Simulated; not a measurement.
# Cu_Zr in ZrO2 (P2_1/c), charge 0

Aim: the structure, spin and electronic states of Cu_Zr in ZrO2 (P2_1/c) with charge 0. The model is a cell of 96 host atoms with 1 Zr taken out and 1 Cu put in.

Calculated with an electronic-structure code; plane-wave PAW DFT, r2SCAN and PBEsol; relaxation and single points of a defect supercell.

Report form: the programs' logs are mostly left out.

**1. Starting point**

The cell holds 96 atoms: 31 Zr, 64 O and 1 Cu. Its edges and angles: a = 10.304 Å, b = 10.454 Å, c = 10.658 Å, α = 90.0°, β = 99.4°, γ = 90.0°. It derives from ZrO2 (space group P2_1/c). Nearest the centre at fractional (0.638, 0.521, 0.605): Cu88 at 0.00 Å, O90 at 2.05 Å, O24 at 2.07 Å, O68 at 2.15 Å, O77 at 2.16 Å, O91 at 2.17 Å, O93 at 2.26 Å, O58 at 2.27 Å.

Known beforehand: the electronic dielectric constant, principal values (4.99, 5.46, 5.48), and the static one, principal values (17.55, 22.75, 24.92), computed on the host (DFPT, PBEsol, on the r2SCAN cell), and a cell off the functional's own equilibrium shifts the ionic part.

The cell's shortest repeat is 10.3 Å.

Spin is on, and the cell's moment is fixed at 1 μB.

**2. Relaxing the atoms, r2SCAN**

Each atom starts 0.05 Å or so off its site in a random direction. Forces are taken at one point at (¼, ¼, ¼). The electron count is odd, so at least one spin is unpaired; this run locks the moment at 1 μB.

Input file q0_M1.relax/input.yaml:

```yaml
crystal:
  lattice:
    - [10.30448712, 0.0, 0.00352834]
    - [0.0, 10.45403705, 0.0]
    - [-1.74354127, 0.0, 10.51483505]
  atoms:
    - { symbol: Zr, position: [0.36192815, 0.47894413, 0.39512011] }
    - { symbol: Zr, position: [0.36192815, 0.27105587, 0.14512011] }
[... 7 atom lines left out ...]
    - { symbol: O, position: [0.22480158, 0.37131398, 0.48895345] }
    - { symbol: O, position: [0.4653976, 0.33315554, 0.32798761] }
[... 1 atom line left out ...]
    - { symbol: Zr, position: [0.36192815, 0.47894413, 0.89512011] }
    - { symbol: Zr, position: [0.36192815, 0.27105587, 0.64512011] }
[... 8 atom lines left out ...]
    - { symbol: O, position: [0.4653976, 0.33315554, 0.82798761] }
    - { symbol: O, position: [0.4653976, 0.41684446, 0.57798761] }
[... 4 atom lines left out ...]
    - { symbol: O, position: [0.0346024, 0.58315554, 0.42201239] }
[... 3 atom lines left out ...]
    - { symbol: O, position: [0.27519842, 0.62131398, 0.26104655] }
[... 1 atom line left out ...]
    - { symbol: O, position: [0.4653976, 0.83315554, 0.32798761] }
[... 2 atom lines left out ...]
    - { symbol: Zr, position: [0.36192815, 0.77105587, 0.64512011] }
[... 2 atom lines left out ...]
    - { symbol: O, position: [0.0346024, 0.58315554, 0.92201239] }
    - { symbol: O, position: [0.0346024, 0.66684446, 0.67201239] }
    - { symbol: O, position: [0.27519842, 0.62868602, 0.51104655] }
[... 1 atom line left out ...]
    - { symbol: O, position: [0.27519842, 0.62131398, 0.76104655] }
[... 1 atom line left out ...]
    - { symbol: O, position: [0.4653976, 0.83315554, 0.82798761] }
    - { symbol: O, position: [0.4653976, 0.91684446, 0.57798761] }
    - { symbol: Zr, position: [0.86192815, 0.47894413, 0.39512011] }
[... 1 atom line left out ...]
    - { symbol: Zr, position: [0.63807185, 0.22894413, 0.35487989] }
[... 4 atom lines left out ...]
    - { symbol: O, position: [0.72480158, 0.37868602, 0.23895345] }
[... 1 atom line left out ...]
    - { symbol: O, position: [0.72480158, 0.37131398, 0.48895345] }
[... 2 atom lines left out ...]
    - { symbol: Zr, position: [0.86192815, 0.47894413, 0.89512011] }
    - { symbol: Zr, position: [0.86192815, 0.27105587, 0.64512011] }
    - { symbol: Zr, position: [0.63807185, 0.22894413, 0.85487989] }
[... 2 atom lines left out ...]
    - { symbol: O, position: [0.5346024, 0.16684446, 0.67201239] }
    - { symbol: O, position: [0.77519842, 0.12868602, 0.51104655] }
    - { symbol: O, position: [0.72480158, 0.37868602, 0.73895345] }
    - { symbol: O, position: [0.77519842, 0.12131398, 0.76104655] }
    - { symbol: O, position: [0.72480158, 0.37131398, 0.98895345] }
    - { symbol: O, position: [0.9653976, 0.33315554, 0.82798761] }
    - { symbol: O, position: [0.9653976, 0.41684446, 0.57798761] }
[... 2 atom lines left out ...]
    - { symbol: Zr, position: [0.63807185, 0.72894413, 0.35487989] }
[... 1 atom line left out ...]
    - { symbol: O, position: [0.5346024, 0.58315554, 0.42201239] }
    - { symbol: O, position: [0.5346024, 0.66684446, 0.17201239] }
    - { symbol: O, position: [0.77519842, 0.62868602, 0.01104655] }
[... 1 atom line left out ...]
    - { symbol: O, position: [0.77519842, 0.62131398, 0.26104655] }
    - { symbol: O, position: [0.72480158, 0.87131398, 0.48895345] }
[... 3 atom lines left out ...]
    - { symbol: Zr, position: [0.86192815, 0.77105587, 0.64512011] }
    - { symbol: Zr, position: [0.63807185, 0.72894413, 0.85487989] }
    - { symbol: Cu, position: [0.63807185, 0.52105587, 0.60487989], spin: 1.0 }
    - { symbol: O, position: [0.5346024, 0.58315554, 0.92201239] }
    - { symbol: O, position: [0.5346024, 0.66684446, 0.67201239] }
    - { symbol: O, position: [0.77519842, 0.62868602, 0.51104655] }
    - { symbol: O, position: [0.72480158, 0.87868602, 0.73895345] }
    - { symbol: O, position: [0.77519842, 0.62131398, 0.76104655] }
[... 2 atom lines left out ...]
    - { symbol: O, position: [0.9653976, 0.91684446, 0.57798761] }
  host:
    repeats: [2, 2, 2]
    atoms:
      - { symbol: Zr, position: [0.7238563, 0.95788826, 0.79024022] }
      - { symbol: Zr, position: [0.7238563, 0.54211174, 0.29024022] }
      # ... 10 more atoms of the perfect host
basis:
  ecutwfc: 500
  xc_grid: 2
hamiltonian:
  xc: r2scan
  pseudopotentials: { kind: paw, paw: { folder: soft_1 } }
kpoints:
  mp_grid: { grid: [1, 1, 1], shift: [0.25, 0.25, 0.25] }
magnetization:
  spin_polarized: true
  initial_magnetization: 1
  spin_locking: { lock_magnetization: hard }
scf:
  occupations: { method: fixed }
  max_iter: 60
output:
  forces: true
  charged_corrections:
    epsilon: [[5.41, 0.0, 0.17], [0.0, 5.46, 0.0], [0.17, 0.0, 5.06]]
    static_epsilon: [[24.57, 0.0, 1.56], [0.0, 22.75, 0.0], [1.56, 0.0, 17.9]]
    defect_position: [0.638072, 0.521056, 0.60488]
relax:
  f_tol: 0.02
  max_steps: 80
  random_displacement: { amplitude: 0.05, seed: 8535 }
checkpoint:
  write: "../q0_M1.relax.run"
  compress: false
  write_wavefunctions: true
  write_every: 100000
```

On the command line:

```
> dft run input.yaml --threads 5 --pin off --max-ram 37683MiB --backend cuda --events-out ev --progress --plain --runs-dir out
```

It took 52 s on 1 × NVIDIA H100 80GB HBM3 with 5 threads of AMD EPYC 7R13 (Zen 3), shared host; peak memory 3.2 GiB; 100 s of CPU time.

Step by step:

```
step  energy less that of the first step (eV)  largest force component (eV/Å)
   1                                   0.0000                          2.1087
   2                                  -1.3840                          1.4884
   3                                  -2.2043                          0.4826
   4                                  -2.2861                          0.5086
   5                                  -2.3979                          0.1583
   6                                  -2.4137                          0.2057
   7                                  -2.4269                          0.3998
   8                                  -2.4680                          0.2734
   9                                  -1.8116                          1.7197
  10                                  -2.5060                          0.0773
  11                                  -2.5005                          0.2213
  12                                  -2.5150                          0.0359
  13                                  -2.5148                          0.1204
  14                                  -2.5175                          0.0449
  15                                  -2.5177                          0.0144
  16                                  -2.5177                          0.0144
```

Relaxation steps 9, 11, 13 were tried and not accepted.

The atoms that moved most (Å, from the sites as typed, ahead of the random displacement, the mean shift of all atoms taken out):

```
atom      dx      dy      dz  length
 O93   0.151   0.207   0.216   0.335
Cu88  -0.105  -0.119  -0.259   0.304
 O68  -0.010   0.205  -0.128   0.242
 O91  -0.132  -0.121   0.121   0.216
 O78  -0.047  -0.081   0.106   0.142
 O95   0.066   0.089  -0.024   0.114
 O79  -0.035  -0.022   0.086   0.095
 O90   0.076  -0.050  -0.006   0.092
```

The largest force component ends at 0.0144 eV/Å, within the tolerance of 0.02 eV/Å. The energy fell by 2.52 eV, counted from the randomly displaced start.

Neighbours of Cu88 at the end:

```
atom  distance (Å)
 O24         1.864
 O77         1.875
 O91         2.008
 O68         2.074
 O90         2.111
 O58         2.164
 O93         2.885
 Zr1         3.131
```

**3. Single point on the relaxed structure**

Defect states can disperse in a cell of this size, so the energy is taken again at a 2×2×2 shifted mesh, on the relaxed structure. This run also reports how far each state near the gap is spread, and the spin density at the nuclei.

The sampling is now a 2×2×2 shifted mesh.

Input file q0_M1.point/input.yaml:

```yaml
crystal:
  checkpoint: "../q0_M1.relax.run"
  host: checkpoint
basis:
  ecutwfc: 500
  xc_grid: 2
hamiltonian:
  xc: r2scan
  pseudopotentials: { kind: paw, paw: { folder: soft_1 } }
kpoints:
  mp_grid: { grid: [2, 2, 2], shift: [0.5, 0.5, 0.5] }
magnetization:
  spin_polarized: true
  initial_magnetization: 1
  spin_locking: { lock_magnetization: hard }
scf:
  occupations: { method: fermi_dirac, width: 0.01 }
  max_iter: 60
output:
  forces: true
  eigenvalues: true
  charged_corrections:
    epsilon: [[5.41, 0.0, 0.17], [0.0, 5.46, 0.0], [0.17, 0.0, 5.06]]
    static_epsilon: [[24.57, 0.0, 1.56], [0.0, 22.75, 0.0], [1.56, 0.0, 17.9]]
    defect_position: [0.638072, 0.521056, 0.60488]
  eigenstates: { localisation: true }
  populations: true
  efg: {}
  band_densities: [{ bands: [v1, v1] }, { bands: [c1, c1] }]
  write_density: true
  write_potential: true
  volumetric_format: npy
  elf: true
checkpoint:
  read: "../q0_M1.relax.run"
  write: "../q0_M1.point.run"
  compress: false
  write_wavefunctions: false
  write_every: 100000
```

It took 35 s on 1 × NVIDIA H100 80GB HBM3 with 5 threads; peak memory 4.1 GiB.

Under r2SCAN at a 2×2×2 shifted mesh the largest force component on this structure is 0.02 eV/Å.

From eigenstates.tsv, first k-point; energies on the run's zero. The participation number counts the atoms that a state is spread over, of 96; bands count from 0.

```
spin  band  energy (eV)  occupation  participation  largest share on  share
down   381        9.507        1.00           51.3               O95   0.03
down   382        9.559        1.00           39.8               O90   0.08
down   383        9.586        1.00           27.6               O90   0.13
down   384        9.697        1.00           14.9               O93   0.22
down   385        9.792        1.00           23.8               O90   0.14
down   386        9.840        1.00           21.1               O90   0.14
down   387       10.615        0.00            4.9              Cu88   0.37
down   388       10.700        0.00            4.9              Cu88   0.38
down   389       14.174        0.00           58.5              Zr74   0.03
down   390       14.274        0.00           59.6              Zr14   0.04
down   391       14.361        0.00           60.9              Zr28   0.03
  up   382        9.518        1.00           40.5               O90   0.10
  up   383        9.560        1.00           41.9               O18   0.06
  up   384        9.615        1.00           15.6              Cu88   0.14
  up   385        9.675        1.00           15.9               O93   0.21
  up   386        9.752        1.00           23.7               O90   0.12
  up   387        9.820        1.00           22.7               O95   0.10
  up   388       10.281        0.00            6.2              Cu88   0.30
  up   389       14.171        0.00           58.7              Zr74   0.03
  up   390       14.273        0.00           59.4              Zr15   0.04
  up   391       14.360        0.00           60.9              Zr28   0.03
  up   392       14.466        0.00           45.3               Zr1   0.05
```

Under r2SCAN at the first k-point of a 2×2×2 shifted mesh, the highest filled state is spin down, spread over 21 of 96 atoms, and the lowest empty one, 0.44 eV above it, is spin up, spread over 6 of 96 atoms.

Valence electrons by atom (Löwdin), nearest atoms first, with the excess over far atoms of the same element, which can also hold differences between inequivalent host sites (the log counts sites from 0):

```
atom  distance from the centre (Å)  electrons  excess
Cu88                          0.30     17.503       -
 O68                          1.93      6.760   0.032
 O91                          1.96      6.756   0.027
 O90                          1.97      6.717  -0.011
 O24                          2.04      6.702  -0.026
 O77                          2.09      6.661  -0.068
 O58                          2.32      6.750   0.021
 O93                          2.59      6.702  -0.027
```

The largest moments in the atoms' spheres: Cu88 0.46, O90 0.27, O58 0.12, O77 0.03, O24 0.03, O47 0.02 μB.

Contact couplings A = (2/3) μ0 ge μB gN μN ρs / (2S h), for each element's most abundant magnetic isotope:

```
atom  isotope  distance from the centre (Å)  contact spin density (e/Å³)  A (MHz)
Cu88     63Cu                          0.30                       -0.812   -142.7
 O90      17O                          1.97                        0.808    -72.5
 O58      17O                          2.32                        0.495    -44.5
 O24      17O                          2.04                        0.164    -14.7
 O77      17O                          2.09                        0.136    -12.2
 O91      17O                          1.96                        0.118    -10.6
 O68      17O                          1.93                       0.0913     -8.2
Zr38     91Zr                          3.87                       0.0895     -5.5
Zr37     91Zr                          6.56                       0.0844     -5.2
 O47      17O                          4.52                       0.0430     -3.9
```

Spin density in the ab plane at fractional z = 0.605, through the centre, with atoms of Zr and O and Cu within 0.45 Å of it.

Values in units of 1e-1 e/Å³, 13 rows by 16 columns, each cell a mean:
```
0.0 0.0 0.0 0.0 0.0 0.0 0.0 0.0 0.0 0.0 0.0 0.0 0.0 0.0 0.0 0.0
0.0 0.0 0.0 0.0 0.0 0.0 0.0 0.0 0.0 0.0 0.0 0.0 0.0 0.0 0.0 0.0
0.0 0.0 0.0 0.0 0.0 0.0 0.0 0.0 0.0 0.0 0.0 0.0 0.0 0.0 0.0 0.0
0.0 0.0 0.0 0.0 0.0 0.0 0.0 0.0 0.0 0.0 0.0 0.0 0.0 0.0 0.0 0.0
0.0 0.0 0.0 0.0 0.0 0.0 0.0 0.0 0.4 0.2 0.0 0.0 0.0 0.0 0.0 0.0
0.0 0.0 0.0 0.0 0.0 0.0 0.0 0.0 0.0 1.2 1.2 0.0 0.0 0.0 0.0 0.0
0.0 0.0 0.0 0.0 0.0 0.0 0.0 0.1 0.0 2.0 3.7 0.1 0.0 0.0 0.0 0.0
0.0 0.0 0.0 0.0 0.0 0.0 0.0 0.2 0.2 0.0 0.0 0.0 0.0 0.0 0.0 0.0
0.0 0.0 0.0 0.0 0.0 0.0 0.0 0.0 0.0 0.0 0.0 0.0 0.0 0.0 0.0 0.0
0.0 0.0 0.0 0.0 0.0 0.0 0.0 0.0 0.0 0.0 0.0 0.0 0.0 0.0 0.0 0.0
0.0 0.0 0.0 0.0 0.0 0.0 0.0 0.0 0.0 0.0 0.0 0.0 0.0 0.0 0.0 0.0
0.0 0.0 0.0 0.0 0.0 0.0 0.0 0.0 0.0 0.0 0.0 0.0 0.0 0.0 0.0 0.0
0.0 0.0 0.0 0.0 0.0 0.0 0.0 0.0 0.0 0.0 0.0 0.0 0.0 0.0 0.0 0.0
```
Columns run along a (10.3 Å), rows up along b (10.5 Å). Atoms in or near the plane, at fractional coordinates: Zr at (0.36, 0.27), Zr at (0.14, 0.02), O at (0.47, 0.42), Zr at (0.37, 0.77), Zr at (0.14, 0.52), O at (0.47, 0.92), Zr at (0.86, 0.28), Zr at (0.64, 0.02), O at (0.97, 0.41), Cu at (0.62, 0.51), O at (0.97, 0.91).

Electrostatic potential energy in the ab plane at fractional z = 0.605, through the centre, with atoms of Zr and O and Cu within 0.45 Å of it. With pseudopotentials it is smooth inside the atoms' cores, unlike the true potential.

Values in eV, 13 rows by 16 columns, each cell a mean:
```
 -2 -13 -26  -5  11  14  11 -11  -2 -11 -24  -5  11  14  11 -11
  4  13  12  13  11   4   3 -11   4  13  12  13  10   5   4 -11
 16  16  16  13  -2 -34 -31   2  15  16  16  12  -5 -34 -23   7
 14  16  15  12   0 -27 -24   4  13  16  16  13  -2 -26 -17   8
  9   9   5  10  11   9  10  14   8  12  14  14  11   9  11  14
  7 -25 -38 -14  11  15  16  16  12 -10 -19   6  14  16  16  16
  4 -30 -42 -19  10  15  15   7   6 -29 -40  -2  15  16  16   9
 -5   6   0   8  12  12   6 -21  -5   8   5  12  13  11   7 -21
 13  16  15  13   3 -16 -11   4  14  16  16  13   0 -22 -13   3
 15  16  15  12  -8 -40 -32   3  15  16  15  11 -10 -41 -31   5
  9  14  13  12   7  -4  -1  11   7  13  13  12   7  -3   2  12
 10  -4 -14   2  12  14  15  15  10  -5 -16   0  12  14  15  15
  4 -36 -46 -23  10  15  16  15   5 -35 -46 -25   9  15  16  15
```
Columns run along a (10.3 Å; values clipped at the 3rd and 97th percentile), rows up along b (10.5 Å). Atoms in or near the plane, at fractional coordinates: Zr at (0.36, 0.27), Zr at (0.14, 0.02), O at (0.47, 0.42), Zr at (0.37, 0.77), Zr at (0.14, 0.52), O at (0.47, 0.92), Zr at (0.86, 0.28), Zr at (0.64, 0.02), O at (0.97, 0.41), Cu at (0.62, 0.51), O at (0.97, 0.91).

[end of part 1 of 2]

[Logs are printed without paths, hosts, clocks, repeated set-up lines and the standing remarks that a program may print on its own settings, such as how far it seeks lower states.]

[Hosts, paths, dates, database ids (printed as entryN), source tags and the programs' standing remarks are cut or masked in the printed files.]

[A defect's name tells the site on which it was built; relaxed atoms can leave that site.]

[For some hosts the program warned that the k-mesh of the response run may be too coarse for force constants and the static dielectric constant; such warnings are not shown here.]
